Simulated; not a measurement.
# The substitutional impurity Hf_Li in LiF (Fm-3m) at charge −1, part 2 of 2

Wanted: the geometry of Hf_Li at charge −1 in LiF (Fm-3m), and the states that it brings. We take a cell of 54 host atoms with 1 Li taken out and 1 Hf put in.

Plane-wave PAW DFT, PBEsol; relaxation and single points of a defect supercell at fixed charge in a uniform background.

So far: Starting point; Relaxing the atoms, PBEsol.

## (3) Single point on the relaxed structure

Level of this step: plane-wave PAW DFT, PBEsol; single point of a charged defect supercell on the structure relaxed with PBEsol; PAW set soft_1.

The relaxed structure is kept and the sampling changed to a 2×2×2 shifted mesh. This run also reports how far each state near the gap is spread.

The sampling is now a 2×2×2 shifted mesh.

The input, qm1.point/input.yaml:

```yaml
crystal:
  checkpoint: "../qm1.relax_smeared.run"
  host: checkpoint
total_charge: -1
basis:
  ecutwfc: 420
  xc_grid: 2
hamiltonian:
  xc: pbesol
  pseudopotentials: { kind: paw, paw: { folder: soft_1 }, xc_functional: pbe }
kpoints:
  mp_grid: { grid: [2, 2, 2], shift: [0.5, 0.5, 0.5] }
scf:
  occupations: { method: fermi_dirac, width: 0.01 }
  max_iter: 60
output:
  forces: true
  eigenvalues: true
  charged_corrections:
    epsilon: 2.09
    static_epsilon: 9.46
    defect_position: [0.666667, 0.666667, 0.333333]
  eigenstates: { localisation: true }
  populations: true
  band_densities: [{ bands: [v1, v1] }, { bands: [c1, c1] }]
  write_density: true
  write_potential: true
  volumetric_format: npy
checkpoint:
  read: "../qm1.relax_smeared.run"
  write: "../qm1.point.run"
  compress: false
  write_wavefunctions: false
  write_every: 100000
```

Run with:

```sh
$ dft run input.yaml --threads 4 --pin off --max-ram 7536MiB --backend cpu --events-out ev --progress --plain --runs-dir out
```

Numbers of over 12 decimals in the logs are rounded to 6 here.

What it wrote:

```text
[...]
crystal.checkpoint: the structure is that of <dir>, a `relax` run, at its step 18: its result, under pbesol at a charge of -1 e; 54 atoms read, 0 with a starting moment; crystal.structure_sha256 for this input is
[...]
Crystal: 54 atoms, lattice volume = 434.138 Å³
Basis set: ecut = 420 eV, 8441 PW (Γ), exchange–correlation on 120×120×120 points (8 copies of the dense FFT grid, shifted against one another)
Bands: 201, of which v1, the nominal top of the filled ones, is band 147 counted from 1 (146 counted from 0)
Symmetry: 1 space group operations
[...]
k-points: 4 of 8 (time reversal used)
[...]
Stability of the state it starts from, as read at its close in the unpolarized treatment: not read negative (Ritz values of 1 − χ₀K, real part plus size of imaginary part, from 1.0 to 2.3, by its mixing steps under no symmetry)
[...]
iter 1 solved again at ethr=9.25e-6 eV; its pass at ethr=3.10e-3 eV (dr2=2.72e-2 eV) is discarded
[...]
SCF iter   9: F=-42553.919282 eV  HF=-42553.919282 eV  |F-HF|=3.07e-9  |Δ(HF+E_count)|=   1.00e-8  Δρ=1.48e-6  dr2=8.32e-9  ethr=3.40e-11  ⟨swp⟩=6.0  Hψ=3769  notcnv=0
SCF 1 converged in 9 iterations: F = -42553.919282 eV  dr2 = 8.32e-9
[...]
SCF converged after 9 iterations
Free energy (F): -42553.919282 eV
[...]
Internal energy: -42553.917041 eV  (E = F + TS)
E sigma→0 (E₀):  -42553.918161 eV
Entropy (-TS):   -0.002241 eV (-0.041 meV/atom)
Fermi energy:    10.175108 eV
[...]
--- Forces (eV/Å), atoms counted from 1 ---
  atom   1  Li    -0.00649755     0.00002623    -0.01095053
  atom   2  F     -0.00133418    -0.00087781     0.00620061
  [... 25 atoms left out ...]
  atom  28  F      0.00298854    -0.01150128    -0.02714212
  [... 3 atoms left out ...]
  atom  32  F      0.02315770    -0.01996445    -0.01665191
  [... 1 atom left out ...]
  atom  34  F      0.05820397    -0.06228799    -0.02928685
  [... 2 atoms left out ...]
  atom  37  Li    -0.00235846     0.05599636     0.00306141
  [... 6 atoms left out ...]
  atom  44  F     -0.04504660     0.00236192    -0.00467108
  atom  45  Li     0.00887280     0.01375595     0.01114774
  atom  46  F     -0.03374861     0.03729010     0.01776790
  [... 2 atoms left out ...]
  atom  49  Li     0.00525750     0.01383554     0.01591977
  atom  50  F     -0.01041557    -0.04209691     0.03976407
  atom  51  Hf    -0.04887719     0.05559237     0.03445869
  [... 3 atoms left out ...]
  max |Σ_I F_I| component: 2.80e-5 eV/Å
--- Charged-cell corrections in eV (Makov–Payne, q = -1.000 e, ε = 2.090 of the electrons, 9.460 with the ions) ---
[...]
E_corr1          = +1.314032  (monopole, q²α_M/2εL)
  F Makov-Payne    = n/a  (the rows are of the electrons' constant alone; dft place-levels tells what screens the charge)
[...]
--- Band table (eV) ---
[...]
[... further k-points left out ...]
--- Löwdin populations: 54 sites ---
  site symbol       q [e]
     0     Li      2.2230
     1      F      7.7234
  [... 25 atoms left out ...]
    27      F      7.6622
  [... 3 atoms left out ...]
    31      F      7.6625
  [... 1 atom left out ...]
    33      F      7.5330
  [... 2 atoms left out ...]
    36     Li      2.2414
  [... 6 atoms left out ...]
    43      F      7.6490
    44     Li      2.2294
    45      F      7.6069
  [... 2 atoms left out ...]
    48     Li      2.2279
    49      F      7.6323
    50     Hf     26.1003
  [... 3 atoms left out ...]
  spilling = 0.006006 (of n_electrons = 294.000000)
--- Band densities, each state counted as filled ---
  window                                       electrons  max residual (eV)  cut levels
  bands: [v1, v1]                               2.000000             2.6e-9           0
  bands: [c1, c1]                               2.000000             1.4e-5           0
```

Wall time 30 s (4 threads of Arm Neoverse V1, shared host); peak memory 1.9 GiB.

In the SCF lines HF is the Harris–Foulkes energy and dr2 the Hartree energy of the density residual, in eV; the loop may stop once dr2 is under the threshold and the program's other checks hold. Hψ counts applications of the Hamiltonian.

Under PBEsol at a 2×2×2 shifted mesh the largest force component on this structure is 0.06 eV/Å.

From eigenstates.tsv, first k-point; energies on the run's zero. The participation number counts the atoms that a state is spread over, of 54; bands count from 0.

```tsv
spin	band	energy (eV)	occupation	participation	largest share on	share
both	141	1.822	2.00	11.1	F10	0.21
both	142	1.902	2.00	11.3	F50	0.19
both	143	2.170	2.00	4.0	F8	0.43
both	144	2.348	2.00	3.0	F16	0.52
both	145	9.000	2.00	8.3	Hf51	0.29
both	146	10.117	1.99	3.8	Hf51	0.50
both	147	10.259	0.00	3.4	Hf51	0.53
both	148	11.276	0.00	40.2	Hf51	0.08
both	149	11.820	0.00	28.3	Hf51	0.11
both	150	11.957	0.00	12.0	Hf51	0.26
both	151	12.030	0.00	21.6	Hf51	0.13
```

Under PBEsol at the first k-point of a 2×2×2 shifted mesh, the highest filled state is spread over 4 of 54 atoms, and the lowest empty one, 0.14 eV above it, is spread over 3 of 54 atoms.

Valence electrons by atom (Löwdin), nearest atoms first, with the excess over far atoms of the same element, which can also hold differences between inequivalent host sites (the log counts sites from 0):

```tsv
atom	distance from the centre (Å)	electrons	excess
Hf51	0.29	26.100	-
F44	2.10	7.649	-0.074
F34	2.19	7.533	-0.190
F46	2.25	7.607	-0.116
F32	2.26	7.662	-0.061
F50	2.30	7.632	-0.091
F28	2.31	7.662	-0.061
Li45	2.77	2.229	0.004
```

Smooth density of the highest filled band in the ac plane at fractional y = 0.667, through the centre, with atoms of Li and Hf within 0.45 Å of it.

Ten steps, logarithmic in the rise over the least value, from '0' (0.00 Å⁻³) to '9' (0.40 Å⁻³), each cell a mean:
```
000000000000000000000000
000000000000000000000000
000000000000000000000000
000000000000000000000000
000000000000000000000000
000000000000000000000000
000000000011000110000000
000000010112110110000000
000000000023321000000000
000000000023442112210000
000000000013454223332100
000000000001466424443200
000000000011257745654310
000000000123446767765320
000000000134688777875420
110000000124689976765420
110000000013578974344310
010000000002356754521100
000000000000234423441000
000000000000012211332000
000000000000001100222100
000000000000000000111100
000000000000000000011000
000000000000000000000000
```
Columns run along a (8.5 Å), rows up along c (8.5 Å). Atoms in or near the plane, at fractional coordinates: Li at (0.02, 0.99), Li at (0.00, 0.34), Li at (0.00, 0.67), Li at (0.33, 0.00), Li at (0.32, 0.34), Li at (0.33, 0.69), Li at (0.66, 0.01), Hf at (0.66, 0.36), Li at (0.68, 0.68).

Smooth density of the lowest empty band in the ac plane at fractional y = 0.667, through the centre, with atoms of Li and Hf within 0.45 Å of it.

Values in Å⁻³, 13 rows by 16 columns, each cell a mean:
```
0.00 0.00 0.00 0.00 0.00 0.00 0.00 0.00 0.00 0.00 0.00 0.00 0.00 0.00 0.00 0.00
0.00 0.00 0.00 0.00 0.00 0.00 0.00 0.00 0.00 0.00 0.00 0.00 0.00 0.00 0.00 0.00
0.00 0.00 0.00 0.00 0.00 0.00 0.00 0.00 0.00 0.00 0.00 0.00 0.00 0.00 0.00 0.00
0.00 0.00 0.00 0.00 0.00 0.00 0.00 0.01 0.01 0.01 0.01 0.01 0.00 0.00 0.00 0.00
0.00 0.00 0.00 0.00 0.00 0.00 0.00 0.01 0.03 0.05 0.03 0.01 0.00 0.00 0.00 0.00
0.00 0.00 0.00 0.00 0.00 0.00 0.00 0.01 0.06 0.12 0.11 0.05 0.02 0.00 0.00 0.00
0.00 0.00 0.00 0.00 0.00 0.00 0.00 0.01 0.06 0.21 0.28 0.14 0.04 0.01 0.00 0.00
0.00 0.00 0.00 0.00 0.00 0.00 0.00 0.00 0.01 0.05 0.15 0.12 0.04 0.01 0.00 0.00
0.00 0.00 0.00 0.00 0.00 0.00 0.00 0.00 0.01 0.03 0.12 0.10 0.03 0.01 0.00 0.00
0.00 0.00 0.00 0.00 0.00 0.00 0.00 0.00 0.00 0.03 0.14 0.25 0.13 0.02 0.00 0.00
0.00 0.00 0.00 0.00 0.00 0.00 0.00 0.00 0.00 0.01 0.03 0.08 0.08 0.03 0.00 0.00
0.00 0.00 0.00 0.00 0.00 0.00 0.00 0.00 0.00 0.00 0.01 0.01 0.02 0.01 0.00 0.00
0.00 0.00 0.00 0.00 0.00 0.00 0.00 0.00 0.00 0.00 0.00 0.00 0.00 0.00 0.00 0.00
```
Columns run along a (8.5 Å), rows up along c (8.5 Å). Atoms in or near the plane, at fractional coordinates: Li at (0.02, 0.99), Li at (0.00, 0.34), Li at (0.00, 0.67), Li at (0.33, 0.00), Li at (0.32, 0.34), Li at (0.33, 0.69), Li at (0.66, 0.01), Hf at (0.66, 0.36), Li at (0.68, 0.68).

Valence density in the ac plane at fractional y = 0.667, through the centre, with atoms of Li and Hf within 0.45 Å of it. It is the smooth field of the valence electrons, not physical close to the nuclei.

Values in e/Å³, 13 rows by 16 columns, each cell a mean:
```
 4  1  0  0  0  2  1  0  0  0  1  2  0  0  0  0
 0  0  0  0  0  0  0  0  0  0  0  0  0  0  0  0
 0  0  0  0  0  0  0  0  0  0  0  0  0  0  0  0
 2  0  0  0  2  3  0  0  0  0  3  2  0  0  0  2
 5  1  0  0  0  2  1  0  0  0  2  4  0  0  0  2
 0  0  0  0  0  0  0  0  0  0  0  0  0  0  0  0
 0  0  0  0  0  0  0  0  0  1  1  0  0  0  0  0
 1  0  0  0  1  1  0  0  0  5 21  8  1  0  0  1
 4  1  0  0  2  6  1  0  0  2 21 22  3  0  0  2
 0  0  0  0  0  1  0  0  0  0  1  3  1  0  0  0
 0  0  0  0  0  0  0  0  0  0  0  0  0  0  0  0
 0  0  0  0  0  0  0  0  0  0  0  0  0  0  0  0
 4  0  0  0  2  5  1  0  0  1  5  2  0  0  0  1
```
Columns run along a (8.5 Å), rows up along c (8.5 Å). Atoms in or near the plane, at fractional coordinates: Li at (0.02, 0.99), Li at (0.00, 0.34), Li at (0.00, 0.67), Li at (0.33, 0.00), Li at (0.32, 0.34), Li at (0.33, 0.69), Li at (0.66, 0.01), Hf at (0.66, 0.36), Li at (0.68, 0.68).

From the caveats of place-levels on the PBEsol run of this state at a 2×2×2 shifted mesh, each cut to its opening words:

- charge −1: it parts from the run at its places by a charge that spreads by about 1.2 Å along one vector (1.2 Å or more is wide), by its potential at epsilon 2.09, taken [...]
- charge −1: its alignment with the host at atomic sites is doubtful: the cell is too small to show whether the defect's potential has decayed: take a larger one
- charge −1: the far atoms show a dipole or second moment of the defect's charge, for which the correction takes or leaves out 0.389 eV: further moments aren't read, and [...]

## (4) Results

```json
{"charge": "−1", "total moment": "none, the run has no spin polarisation", "energy over the lowest state of this charge, uncorrected": "0.50 eV", "energy gained in the first finished relaxation of this state as set up": "4.35 eV, from the randomly displaced start", "largest displacement from the ideal sites": "0.72 Å", "neighbours of Hf51": "F 2.01, F 2.18, F 2.26, F 2.35, F 2.40, F 2.40 Å", "correction by place-levels, image charge and alignment (PBEsol)": "-0.54 eV", "move of Hf51 off its site": "0.30 Å", "highest filled state at the first k-point": "spread over 4 of 54 atoms", "lowest empty state at the first k-point": "0.14 eV above it, spread over 3 of 54 atoms"}
```

What this shows: At charge −1 the cell relaxes by 4.35 eV from its start (a figure that depends in part on that start) in its first finished relaxation; after the last one (PBEsol) atoms stand up to 0.72 Å from the ideal sites; at the first k-point the highest filled state is spread over 4 of 54 atoms and the lowest empty one lies 0.14 eV above it. place-levels (PBEsol) holds charge −1 at 2 μB (lowest) and 0 μB (0.51 eV over the lowest), and puts (0/−1) at 8.29 eV above the valence top, with a gap of 9.06 eV. Another run of this charge, with another spin or start, lies 0.50 eV lower under PBEsol at a 2×2×2 shifted mesh, so this is not the ground state. The energy fell by 4.354 eV from the randomly displaced start; against the sites as typed, F34 ends farthest off, by 0.72 Å, once the mean shift is taken out. Fixed occupations did not converge here, and a width of 0.01 eV did. Limits: the images are only 8.5 Å apart; PBEsol makes the gap too small and tends to spread out bound carriers; spin–orbit coupling, which can matter with heavy atoms, is left out.

[Logs are printed without paths, hosts, clocks, repeated set-up lines and the standing remarks that a program may print on its own settings, such as how far it seeks lower states.]

[Hosts, paths, dates, database ids (printed as entryN), source tags and the programs' standing remarks are cut or masked in the printed files.]

[A defect's name tells the site on which it was built; relaxed atoms can leave that site.]

[For some hosts the program warned that the k-mesh of the response run may be too coarse for force constants and the static dielectric constant; such warnings are not shown here.]
